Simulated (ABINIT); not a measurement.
# CaSe (Fm-3m): G0W0 with and without spin-orbit coupling, part 2 of 2

Is the spin-orbit change of the gap of CaSe (Fm-3m) the same in DFT and in GW?

ABINIT 10.8.3; PBE and many-body steps on it, plane waves. Known limits of the many-body steps: not at the basis limit; screening head approximate; no spin-orbit coupling in some runs; coarse k mesh.

So far. Step 4 (Scalar-relativistic): The gap on the mesh goes from 2.03 eV to 3.42 eV, a correction of +1.39 eV. Step 5 (Empty states on the mesh, 4×4×4 mesh, 138 bands): On this mesh the gap is 1.892 eV.

The database entry behind the starting cell differs from later determinations by our own check (0.1 to 0.3 % short, probably kX units), so it need not match the best structure at ambient conditions.

## Step 7: With spin-orbit coupling

This step: G0W0 on PBE with spin-orbit coupling, plane waves, norm-conserving pseudopotentials.

Input file run.abi:

```
acell 3*1.0 Angstrom
rprim 
  -0.000000000000 2.956000000000 2.956000000000
  2.956000000000 -0.000000000000 2.956000000000
  2.956000000000 2.956000000000 -0.000000000000
ntypat 2
znucl 20 34
natom 2
typat 1 2
xred 
  0.000000000000 0.000000000000 0.000000000000
  0.500000000000 0.500000000000 0.500000000000
pp_dirpath "pseudos"
pseudos "Ca.upf, Se.upf"
ecut 48
nspinor 2
ngkpt 4 4 4
nshiftk 1
shiftk 0 0 0
kptopt 1
chksymbreak 0
istwfk *1
occopt 1
irdwfk 1
optdriver 4
nband 126
gwcalctyp 0
ecutsigx 48
symsigma 0
nkptgw 2
kptgw 
  0.0000000000 0.0000000000 0.0000000000
  0.5000000000 0.5000000000 0.0000000000
bdgw 
  31 40
  31 38
ecuteps 4.4
irdscr 1
ppmodel 1
indata_prefix "in"
outdata_prefix "out"
tmpdata_prefix "tmp"
```

The run is started by

```
> OMP_NUM_THREADS=1 mpirun -n 4 abinit run.abi > log
```

Numbers of over 12 decimals in the logs are rounded to 6 here.

Log:

```text
.Version 10.8.3 of ABINIT. v10.8.2 released Aug 2026.

 Symmetries : space group Fm -3 m (#225); Bravais cF (face-center cubic)
[... echo of the input left out ...]
== DATASET  1 ==================================================================
-   mpi_nproc: 4, omp_nthreads: 1 (-1 if OMP is not activated)

--- !DatasetInfo
iteration_state: {dtset: 1, }
dimensions: {natom: 2, nkpt: 8, mband: 126, nsppol: 1, nspinor: 2, nspden: 1, mpw: 5577, }
cutoff_energies: {ecut:  48.0, pawecutdg:  -1.0, }
electrons: {nelect:   3.40000000E+01, charge:   0.00000000E+00, occopt:   1.00000000E+00, tsmear:   1.00000000E-02, }

 SIGMA: Calculation of the GW corrections

 Based on a program developped by R.W. Godby, V. Olevano, G. Onida, and L. Reining.
 Incorporated in ABINIT by V. Olevano, G.-M. Rignanese, and M. Torrent.
.Using double precision arithmetic ; gwpc =  8

[... cell and pseudopotentials left out ...]
--------------------------------------------------------------------------------

 ==== K-mesh for the wavefunctions ====
 Number of points in the irreducible wedge :     8
[... list of points left out ...]
 Together with 48 symmetry operations and time-reversal symmetry
 yields    64 points in the full Brillouin Zone.

 ==== Q-mesh for screening function ====
 Number of points in the irreducible wedge :     8
[... list of points left out ...]
 Together with 48 symmetry operations and time-reversal symmetry
 yields    64 points in the full Brillouin Zone.

 vcoul_init : cutoff-mode = AUXILIARY_FUNCTION
 q-points for optical limit:   1
     1)      0.000010    0.000020    0.000030
 setmesh: FFT mesh size selected  =    50x   50x   50
          total number of points  =       125000

 Number of electrons calculated from density =   34.0000; Expected =   34.0000
[...]
number of omega for Sigma on real axis              0
 max omega for Sigma on real axis  [eV]           0.00
 zcut for avoiding poles [eV]                     0.10

 EPSILON^-1 parameters (SCR file):
 dimension of the eps^-1 matrix on file            169
 dimension of the eps^-1 matrix used               169
 number of plane-waves for wavefunctions          5577
 number of bands                                   126
 number of q-points in IBZ                           8
 number of frequencies                               2
 number of real frequencies                          1
 number of imag frequencies                          1

 matrix elements of self-energy operator (all in [eV])

 Perturbative Calculation

--- !SelfEnergy_ee
iteration_state: {dtset: 1, }
kpoint     : [   0.000,    0.000,    0.000, ]
spin       : 1
KS_gap     :    3.222
QP_gap     :    4.198
Delta_QP_KS:    0.976
data: !SigmaeeData |
     Band     E0 <VxcDFT>   SigX SigC(E0)      Z dSigC/dE  Sig(E)    E-E0       E
       31   4.952 -14.057 -16.581   1.910   0.809  -0.236 -14.554  -0.496   4.456
       32   4.952 -14.057 -16.581   1.910   0.809  -0.236 -14.554  -0.496   4.456
       33   4.952 -14.057 -16.586   1.912   0.809  -0.236 -14.556  -0.499   4.453
[...]
--- !SelfEnergy_ee
iteration_state: {dtset: 1, }
kpoint     : [   0.500,    0.500,    0.000, ]
spin       : 1
KS_gap     :    2.847
QP_gap     :    4.432
Delta_QP_KS:    1.586
data: !SigmaeeData |
     Band     E0 <VxcDFT>   SigX SigC(E0)      Z dSigC/dE  Sig(E)    E-E0       E
[...]
37   9.855 -15.028  -8.155  -4.214   0.811  -0.233 -12.871   2.157  12.011
       38   9.855 -15.028  -8.155  -4.214   0.811  -0.233 -12.871   2.157  12.011

== END DATASET(S) ==============================================================
================================================================================

 -outvars: echo values of variables after computation  --------
           etotal      0.0000000000E+00
            nband         126
             nkpt           8
          spgroup         225
 [... the other variables as echoed above ...]

 Calculation completed.
```

It took 5.6 min on 4 MPI ranks of Arm Neoverse N1, shared host; peak memory 2.3 GiB.

This step gave:

```yaml
g0w0_gap_on_the_points_computed: 3.293 eV
starting_gap_on_the_mesh: 1.892 eV
k_of_the_valence_top: 0, 0, 0
k_of_the_conduction_bottom: 0.5, 0.5, 0
z_at_the_valence_top: 0.809
z_at_the_conduction_bottom: 0.827
least_direct_g0w0_gap_on_the_computed_points: 4.196 eV
```

Against G0W0 in ABINIT (4×4×4 mesh, 63 bands, screening to 119.7 eV, Godby-Needs plasmon pole), the gap moves by −0.129 eV.

## Step 8: The runs together

Times are wall times on 4 MPI ranks of Arm Neoverse N1, shared host, good to a factor of about two. A run's time includes the screening step that it read.

| run | mesh | bands | screening cutoff (eV) | DFT gap (eV) | gap on the mesh (eV) | direct (eV) | ε∞ used | time |
| --- | --- | --- | --- | --- | --- | --- | --- | --- |
| scalar-relativistic | 4×4×4 | 63 | 119.7 | 2.028 | 3.422 | 4.321 | 6.56 | 49 s |
| with spin-orbit coupling | 4×4×4 | 126 | 119.7 | 1.892 | 3.293 | 4.196 | 6.59 | 11 min |

## Step 9: What came out

| Quantity | Value |
| --- | --- |
| scalar-relativistic | 3.422 eV |
| with spin-orbit coupling | 3.293 eV |
| known limits | not at the basis limit; screening head approximate; no spin-orbit coupling in some runs; coarse k mesh |

What this shows: With spin-orbit coupling: −0.129 eV against scalar-relativistic, −0.136 eV of it in the start. Bands and cutoff are finite, so the gap is not at the basis limit. The miss can reach some tenths of an eV and take either sign; the mesh is an error of its own. In the G0W0 runs levels were corrected at 2 k points alone, so a gap called «on the mesh» is the least over those, and an edge elsewhere would be missed. The 4×4×4 mesh is coarse for this cell, which bears on the long-range parts of exchange and screening. The long-wavelength limit of the screening leaves out the non-local commutator, which shifts ε∞.

[Paths, hosts, dates, memory and timing lines, banners, echoed tables and standing remarks are left out of the program output.]

[Logs are printed without paths, hosts, clocks, repeated set-up lines and the standing remarks that a program may print on its own settings, such as how far it seeks lower states.]

[Runs of the session that timed out or met a known fault of the program may be left out.]

[Hosts, paths, dates, database ids (printed as entryN), source tags and the programs' standing remarks are cut or masked in the printed files.]

[G0W0 gaps are taken among the corrected bands and points alone; a level outside them can change the order at an edge.]

[Where the unnamed code stands beside ABINIT at settings called matched, ABINIT's density can come from a denser mesh and the files from another edition; pairs whose starting gaps differed by over 0.03 eV were left out, so agreement reads better than it is.]
